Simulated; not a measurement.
# Si_Y in Y2S3 (Pnma), charge 0, part 2 of 3

Wanted: the geometry of Si_Y at charge 0 in Y2S3 (Pnma), and the states that it brings. We take a cell of 60 host atoms with 1 Y taken out and 1 Si put in.

Plane-wave PAW DFT, PBEsol; relaxation and single points of a defect supercell.

So far: Starting point; Relaxation, PBEsol.

### Step 2. Relaxation, PBEsol (continued)

Level of this step: plane-wave PAW DFT, PBEsol; relaxation of all atoms of a defect supercell.

Step by step:

| step | energy less that of the first step (eV) | largest force component (eV/Å) |
| --- | --- | --- |
| 1 | 0.0000 | 1.0724 |
| 2 | -1.1922 | 1.1488 |
| 3 | -2.0229 | 1.1198 |
| 4 | -2.3869 | 0.5532 |
| 5 | -2.5258 | 0.3695 |
| 6 | -2.5713 | 0.2904 |
| 7 | -2.5889 | 0.0948 |
| 8 | -2.5914 | 0.0325 |
| 9 | -2.5923 | 0.0062 |

The atoms that moved most (Å, from the sites as typed, ahead of the random displacement, the mean shift of all atoms taken out):

| atom | dx | dy | dz | length |
| --- | --- | --- | --- | --- |
| Si27 | 0.333 | -0.001 | 0.831 | 0.895 |
| S39 | 0.092 | -0.124 | -0.036 | 0.158 |
| S19 | 0.088 | 0.125 | -0.037 | 0.158 |
| Y25 | -0.029 | 0.047 | -0.101 | 0.115 |
| Y5 | -0.031 | -0.048 | -0.099 | 0.115 |
| Y21 | -0.052 | -0.001 | 0.090 | 0.104 |
| Y3 | 0.063 | -0.023 | 0.077 | 0.103 |
| Y23 | 0.065 | 0.024 | 0.075 | 0.102 |

The largest force component ends at 0.0062 eV/Å, within the tolerance of 0.02 eV/Å. The energy fell by 2.59 eV, counted from the randomly displaced start.

Neighbours of Si27 at the end:

| atom | distance (Å) |
| --- | --- |
| S19 | 2.212 |
| S39 | 2.214 |
| S29 | 2.228 |
| S11 | 3.143 |
| S31 | 3.155 |
| S34 | 3.382 |
| S14 | 3.383 |
| Y3 | 3.635 |
| Y23 | 3.635 |

Among the atoms that came to bonding distance: S19–Si27 2.21 Å (from 2.80); S29–Si27 2.23 Å (from 2.81); S39–Si27 2.21 Å (from 2.80).

### Step 3. Single point on the relaxed structure

This run also reports how far each state near the gap is spread, and the spin density at the nuclei.

Contents of q0_M1.point/input.yaml:

```yaml
crystal:
  checkpoint: "../q0_M1.relax.run"
  host: checkpoint
basis:
  ecutwfc: 420
  xc_grid: 2
hamiltonian:
  xc: pbesol
kpoints:
  mp_grid: { grid: [1, 1, 1], shift: [0.25, 0.25, 0.25] }
magnetization:
  spin_polarized: true
  initial_magnetization: 1
  spin_locking: { lock_magnetization: hard }
scf:
  occupations: { method: fixed }
  max_iter: 100
output:
  forces: true
  eigenvalues: true
  charged_corrections:
    epsilon: [8.76, 8.51, 9.09]
    static_epsilon: [17.61, 17.53, 18.94]
    defect_position: [0.308155, 0.416667, 0.504586]
  eigenstates: { localisation: true }
  populations: true
  efg: {}
  band_densities: [{ bands: [v1, v1] }, { bands: [c1, c1] }]
  write_density: true
  write_potential: true
  volumetric_format: npy
checkpoint:
  read: "../q0_M1.relax.run"
  write: "../q0_M1.point.run"
  compress: false
  write_wavefunctions: false
  write_every: 100000
```

The run is started by

```console
$ dft run input.yaml --threads 4 --pin off --max-ram 6594MiB --backend cpu --events-out ev --progress --plain --runs-dir out
```

Numbers of over 12 decimals in the logs are rounded to 6 here.

What it wrote:

```text
[...]
crystal.checkpoint: the structure is that of <dir>, a `relax` run, at its step 9: its result, under pbesol at a charge of 0 e; 60 atoms read, 0 with a starting moment; crystal.structure_sha256 for this input is
Y: output.efg is read without spin–orbit coupling, which moves field gradients at and beside such atoms by some per cent and up to a factor of two; PAW files take it under magnetization.noncollinear and magnetization.spin_orbit
[...]
Crystal: 60 atoms, lattice volume = 1244.843 Å³
Basis set: ecut = 420 eV, 24355 PW (Γ), exchange–correlation on 144×160×144 points (8 copies of the dense FFT grid, shifted against one another)
Bands: 297, of which v1, the nominal top of the filled ones, is band 237 counted from 1 (236 counted from 0)
Symmetry: 1 space group operations
[...]
k-points: 1
[...]
Starting moments: Σ|m| = 1 μB on 60 of 60 sites; this step starts from the density that it was given
[...]
SCF iter   1: F=—  HF=-119889.117656 eV  |F-HF|=—  |Δ(HF+E_count)|=         —  Δρ=5.06e-7 (↑5.06e-7 ↓4.96e-7)  dr2=1.83e-8  dr2_m=1.18e-10  M=1.000 μB ∫|m|=1.065 μB  β_m=0.30  ethr=1.22e-11  ⟨swp⟩=4.0  Hψ=1452  notcnv=0
[...]
SCF iter   2: F=-119889.117656 eV  HF=-119889.117656 eV  |F-HF|=4.66e-10  |Δ(HF+E_count)|=  7.86e-10  Δρ=3.88e-7 (↑3.88e-7 ↓3.80e-7)  dr2=1.02e-8  dr2_m=6.74e-11  M=1.000 μB ∫|m|=1.065 μB  ethr=3.87e-12  ⟨swp⟩=6.0  Hψ=2460  notcnv=0
SCF 1 converged in 2 iterations: F = -119889.117656 eV  dr2 = 1.02e-8
[...]
SCF converged after 2 iterations
Magnetization: 1.0000 μB (237.0000 up, 236.0000 down)
Absolute magnetization: 1.0662 μB (∫|ρ↑−ρ↓|, with the PAW one-centre terms)
[...]
Per-site moments (μB) at R_I (Å): [(0.00463631, 1.113633), (0.00211512, 1.099947), (-0.000131162, 1.103165), [... 57 left out ...]
Free energy (F): -119889.117656 eV
[...]
Internal energy: -119889.117656 eV  (E = F + TS)
E sigma→0 (E₀):  -119889.117656 eV
Fermi energy:    9.092752 (↑ 9.092752, ↓ 8.946084) eV
[...]
--- Forces (eV/Å), atoms counted from 1 ---
  atom   1  Y     -0.00022145     0.00052733    -0.00254630
  atom   2  Y     -0.00077013     0.00076121     0.00116399
  [... 8 atoms left out ...]
  atom  11  S     -0.00054622    -0.00249517     0.00159114
  [... 2 atoms left out ...]
  atom  14  S      0.00274381    -0.00066394     0.00158780
  [... 4 atoms left out ...]
  atom  19  S     -0.00341161    -0.00235293    -0.00086709
  [... 1 atom left out ...]
  atom  21  Y     -0.00024469    -0.00110387    -0.00623020
  [... 5 atoms left out ...]
  atom  27  Si    -0.00205968     0.00074640    -0.00241795
  [... 1 atom left out ...]
  atom  29  S      0.00539960     0.00010949     0.00204857
  [... 1 atom left out ...]
  atom  31  S     -0.00077944     0.00147999     0.00256583
  [... 2 atoms left out ...]
  atom  34  S      0.00287191     0.00034290     0.00047146
  [... 3 atoms left out ...]
  atom  38  S     -0.00365367     0.00007912     0.00325172
  atom  39  S     -0.00207841     0.00016324    -0.00094256
  [... 21 atoms left out ...]
  max |Σ_I F_I| component: 3.51e-5 eV/Å
--- PAW observables at the nuclei: V_zz in 10²¹ V/m², potentials from the cell's mean, atoms counted from 1 ---
  [... 20 lines on atoms farther from the defect left out ...]
  atom  11  S  V_zz =    +1.793563   η = 0.9015   by run symmetry: allowed
            electrostatic potential = -1636.605875 V   contact ρ = 19698.734874 e/Å³   contact ρ_s (e/Å³): all electrons +0.184663, valence +0.190779
  [... 4 lines on atoms farther from the defect left out ...]
  atom  14  S  V_zz =    +2.859082   η = 0.5854   by run symmetry: allowed
[...]
atom  19  S  V_zz =   +10.347261   η = 0.0343   by run symmetry: allowed
[...]
atom  21  Y  V_zz =    +2.503213   η = 0.5089   by run symmetry: allowed
[...]
atom  27  Si V_zz =    +0.752450   η = 0.4516   by run symmetry: allowed
[...]
atom  29  S  V_zz =    +8.200193   η = 0.0388   by run symmetry: allowed
[...]
atom  31  S  V_zz =    -1.586765   η = 0.8742   by run symmetry: allowed
[...]
atom  34  S  V_zz =    +2.601349   η = 0.7489   by run symmetry: allowed
[...]
atom  38  S  V_zz =    -1.741807   η = 0.1318   by run symmetry: allowed
[...]
atom  39  S  V_zz =   +10.341330   η = 0.0572   by run symmetry: allowed
[...]
--- Band table (eV) ---
[...]
--- Löwdin populations: 60 sites ---
  site symbol       q [e]    m [muB]
     0      Y     10.4347     0.0095
     1      Y     10.4361     0.0051
  [... 8 atoms left out ...]
    10      S      6.3549     0.0245
  [... 2 atoms left out ...]
    13      S      6.3501     0.0085
  [... 4 atoms left out ...]
    18      S      6.2780     0.0773
  [... 1 atom left out ...]
    20      Y     10.3966    -0.0014
  [... 5 atoms left out ...]
    26     Si      3.4962     0.5464
  [... 1 atom left out ...]
    28      S      6.2344     0.0571
  [... 1 atom left out ...]
    30      S      6.3533     0.0266
  [... 2 atoms left out ...]
    33      S      6.3497     0.0083
  [... 3 atoms left out ...]
    37      S      6.3542     0.0006
    38      S      6.2771     0.0802
  [... 21 atoms left out ...]
  spilling = 0.004195 (of n_electrons = 473.000000)
--- Band densities, each state counted as filled ---
  window                                       electrons  max residual (eV)  cut levels
  bands: [v1, v1]                    1.000000 + 1.000000             1.2e-5           0
  bands: [c1, c1]                    1.000000 + 1.000000             8.9e-5           0
```

Run time: 15 s. Hardware: 4 threads of AMD EPYC 9R45, shared host; peak memory 3.5 GiB.

States next to the filling edge at the first k-point, on the run's own zero (eigenstates.tsv). The participation number counts the atoms that a state is spread over, of 60; bands count from 0.

| spin | band | energy (eV) | occupation | participation | largest share on | share |
| --- | --- | --- | --- | --- | --- | --- |
| down | 230 | 8.387 | 1.00 | 28.6 | S14 | 0.09 |
| down | 231 | 8.463 | 1.00 | 35.2 | S57 | 0.06 |
| down | 232 | 8.505 | 1.00 | 34.9 | S59 | 0.06 |
| down | 233 | 8.626 | 1.00 | 40.5 | S59 | 0.04 |
| down | 234 | 8.691 | 1.00 | 33.5 | S34 | 0.06 |
| down | 235 | 8.946 | 1.00 | 34.9 | S60 | 0.05 |
| down | 236 | 9.737 | 0.00 | 7.0 | Si27 | 0.34 |
| down | 237 | 10.104 | 0.00 | 52.3 | Y45 | 0.03 |
| down | 238 | 10.705 | 0.00 | 47.3 | Y46 | 0.04 |
| down | 239 | 10.784 | 0.00 | 44.3 | Y4 | 0.05 |
| down | 240 | 10.895 | 0.00 | 44.2 | Y43 | 0.05 |
| up | 231 | 8.458 | 1.00 | 35.2 | S58 | 0.06 |
| up | 232 | 8.498 | 1.00 | 34.7 | S59 | 0.06 |
| up | 233 | 8.620 | 1.00 | 40.5 | S59 | 0.04 |
| up | 234 | 8.681 | 1.00 | 33.7 | S34 | 0.06 |
| up | 235 | 8.938 | 1.00 | 35.4 | S60 | 0.05 |
| up | 236 | 9.093 | 1.00 | 7.5 | Si27 | 0.32 |
| up | 237 | 10.082 | 0.00 | 51.3 | Y45 | 0.04 |
| up | 238 | 10.697 | 0.00 | 46.8 | Y46 | 0.05 |
| up | 239 | 10.776 | 0.00 | 43.9 | Y23 | 0.05 |
| up | 240 | 10.880 | 0.00 | 44.2 | Y43 | 0.05 |
| up | 241 | 11.030 | 0.00 | 47.8 | Y1 | 0.04 |

Under PBEsol at one point at (¼, ¼, ¼), the highest filled state is spin up, spread over 7 of 60 atoms, and the lowest empty one, 0.64 eV above it, is spin down, spread over 7 of 60 atoms.

Löwdin populations of the atoms near the centre, and their excess over far atoms of the same element, which can also hold differences between inequivalent host sites (the log counts sites from 0):

| atom | distance from the centre (Å) | electrons | excess |
| --- | --- | --- | --- |
| Si27 | 0.90 | 3.496 | - |
| S39 | 2.68 | 6.277 | -0.074 |
| S19 | 2.69 | 6.278 | -0.073 |
| S11 | 2.81 | 6.355 | 0.004 |
| S31 | 2.82 | 6.353 | 0.002 |
| S29 | 2.83 | 6.234 | -0.117 |
| S34 | 2.88 | 6.350 | -0.002 |
| S14 | 2.88 | 6.350 | -0.001 |

The largest moments in the atoms' spheres: Si27 0.21, S39 0.05, S19 0.05, S29 0.04, S31 0.03, S11 0.02 μB.

Contact couplings A = (2/3) μ0 ge μB gN μN ρs / (2S h), for each element's most abundant magnetic isotope:

| atom | isotope | distance from the centre (Å) | contact spin density (e/Å³) | A (MHz) |
| --- | --- | --- | --- | --- |
| Si27 | 29Si | 0.90 | 8.76 | -1153.2 |
| S11 | 33S | 2.81 | 0.185 | 9.4 |
| S31 | 33S | 2.82 | 0.181 | 9.2 |
| S39 | 33S | 2.68 | 0.136 | 6.9 |
| S19 | 33S | 2.69 | 0.135 | 6.9 |
| S15 | 33S | 5.95 | 0.0729 | 3.7 |
| S55 | 33S | 5.94 | 0.0708 | 3.6 |
| S40 | 33S | 6.10 | 0.0571 | 2.9 |
| S20 | 33S | 6.10 | 0.0495 | 2.5 |
| Y1 | 89Y | 5.38 | 0.0645 | -2.1 |

Spin density in the ac plane at fractional y = 0.417, through the centre, with atoms of Y and Si and S within 0.45 Å of it.

Values in e/Å³, 13 rows by 16 columns, each cell a mean:
```
0.00 0.00 0.00 0.00 0.00 0.00 0.00 0.00 0.00 0.00 0.00 0.00 0.00 0.00 0.00 0.00
0.00 0.00 0.00 0.00 0.00 0.00 0.00 0.00 0.00 0.00 0.00 0.00 0.00 0.00 0.00 0.00
0.00 0.00 0.00 0.00 0.00 0.00 0.00 0.00 0.00 0.00 0.00 0.00 0.00 0.00 0.00 0.00
0.00 0.00 0.00 0.00 0.00 0.00 0.00 0.00 0.00 0.02 0.01 0.00 0.00 0.00 0.00 0.00
0.00 0.00 0.00 0.00 0.00 0.00 0.00 0.01 0.01 0.03 0.01 0.00 0.00 0.00 0.00 0.00
0.00 0.00 0.00 0.02 0.09 0.06 0.03 0.00 0.02 0.00 0.00 0.00 0.00 0.00 0.00 0.00
0.00 0.00 0.00 0.02 0.11 0.16 0.07 0.01 0.00 0.00 0.00 0.00 0.00 0.00 0.00 0.00
0.00 0.00 0.00 0.00 0.02 0.02 0.01 0.00 0.00 0.00 0.00 0.00 0.00 0.00 0.00 0.00
0.00 0.00 0.00 0.00 0.00 0.00 0.00 0.00 0.00 0.00 0.00 0.00 0.00 0.00 0.00 0.00
0.00 0.00 0.00 0.00 0.00 0.00 0.00 0.00 0.00 0.00 0.00 0.00 0.00 0.00 0.00 0.00
0.00 0.00 0.00 0.00 0.00 0.00 0.00 0.00 0.00 0.00 0.00 0.00 0.00 0.00 0.00 0.00
0.00 0.00 0.00 0.00 0.00 0.00 0.00 0.00 0.00 0.00 0.00 0.00 0.00 0.00 0.00 0.00
0.00 0.00 0.00 0.00 0.00 0.00 0.00 0.00 0.00 0.00 0.00 0.00 0.00 0.00 0.00 0.00
```
Columns run along a (10.5 Å), rows up along c (10.3 Å). Atoms in or near the plane, at fractional coordinates: Y at (0.48, 0.20), Y at (0.00, 0.32), Si at (0.34, 0.58), Y at (0.81, 0.00), S at (0.55, 0.63), S at (0.05, 0.87), S at (0.38, 0.95), S at (0.87, 0.56), S at (0.73, 0.30), S at (0.22, 0.19).

Electrostatic potential energy in the ac plane at fractional y = 0.417, through the centre, with atoms of Y and Si and S within 0.45 Å of it. With pseudopotentials it is smooth inside the atoms' cores, unlike the true potential.

Values in eV, 13 rows by 16 columns, each cell a mean:
```
 -4  -1  10  12   8 -21 -23  -9  12  13  11  -1 -30 -33  -4   8
-25 -24   6  13  12  -2 -11   5  11  12  12  10   6   6  10  -1
 -9  -5  11  14  14  13  12  12  11  11  13  14  14  13  13   8
 11  12  13  13  12  10  10   9   0   3  12  14  14  14  13  12
 11  12  12  11  -4 -24  -8  -4 -25 -25   5  13  12   2  -1   9
 12  13  13   9 -17 -43 -23   2 -15 -11   9  12   6 -24 -25  -2
 11  13  14  13   7  -2   5  12  12  12  11  11   9  -9 -12   6
 -8   6  12  14  14  13  13  13  13  13  12   8   9  11   7  -5
-42 -11  10  13  14  14  11   8   9  11   1 -22 -18   7  -4 -39
-29  -2   4 -12  -3  10  -1 -27 -23   3   0 -21 -17   8   2 -25
  7  10  -7 -23 -21   6 -11 -43 -40  -4  10   9   9  11  10   8
 13  13   9  -4   3  11   5 -10  -8   7  11   8  -2  -4   7  12
 13  13  12  11  11   1  -6   6  11  12  10  -4 -39 -41 -10  10
```
Columns run along a (10.5 Å; values clipped at the 3rd and 97th percentile), rows up along c (10.3 Å). Atoms in or near the plane, at fractional coordinates: Y at (0.48, 0.20), Y at (0.00, 0.32), Si at (0.34, 0.58), Y at (0.81, 0.00), S at (0.55, 0.63), S at (0.05, 0.87), S at (0.38, 0.95), S at (0.87, 0.56), S at (0.73, 0.30), S at (0.22, 0.19).

Valence density in the ac plane at fractional y = 0.417, through the centre, with atoms of Y and Si and S within 0.45 Å of it. It is the smooth field of the valence electrons, not physical close to the nuclei.

Ten even steps from '0' (0.0 e/Å³) to '9' (3.6 e/Å³), each cell a mean:
```
111000000221221000000038984100
222200000221221000000013431001
212210000122221000000000000012
212210000001100000000000000002
222100000000000000000000000001
010000000000000000000000000000
000000000000000111000000000000
000000000000001222100000000000
000000000000112202210000112110
000000000000112222210000222221
000000000000111122100001220221
000000000000000000000000222320
000000000000000000000000012110
000000000000000000000000000000
531000000000000000001111000024
973000000000000000012222100169
983000000000000000012112210269
741012221000135520012222100036
100013223100289961001221000001
000012113100389961000000000000
000012222100146530000000000000
000001111000011100000001210000
000000000001100000000026862000
000000000122220000000159995100
```
Columns run along a (10.5 Å), rows up along c (10.3 Å). Atoms in or near the plane, at fractional coordinates: Y at (0.48, 0.20), Y at (0.00, 0.32), Si at (0.34, 0.58), Y at (0.81, 0.00), S at (0.55, 0.63), S at (0.05, 0.87), S at (0.38, 0.95), S at (0.87, 0.56), S at (0.73, 0.30), S at (0.22, 0.19).

[end of part 2 of 3]

[Logs are printed without paths, hosts, clocks, repeated set-up lines and the standing remarks that a program may print on its own settings, such as how far it seeks lower states.]

[Hosts, paths, dates, database ids (printed as entryN), source tags and the programs' standing remarks are cut or masked in the printed files.]

[A defect's name tells the site on which it was built; relaxed atoms can leave that site.]

[For some hosts the program warned that the k-mesh of the response run may be too coarse for force constants and the static dielectric constant; such warnings are not shown here.]
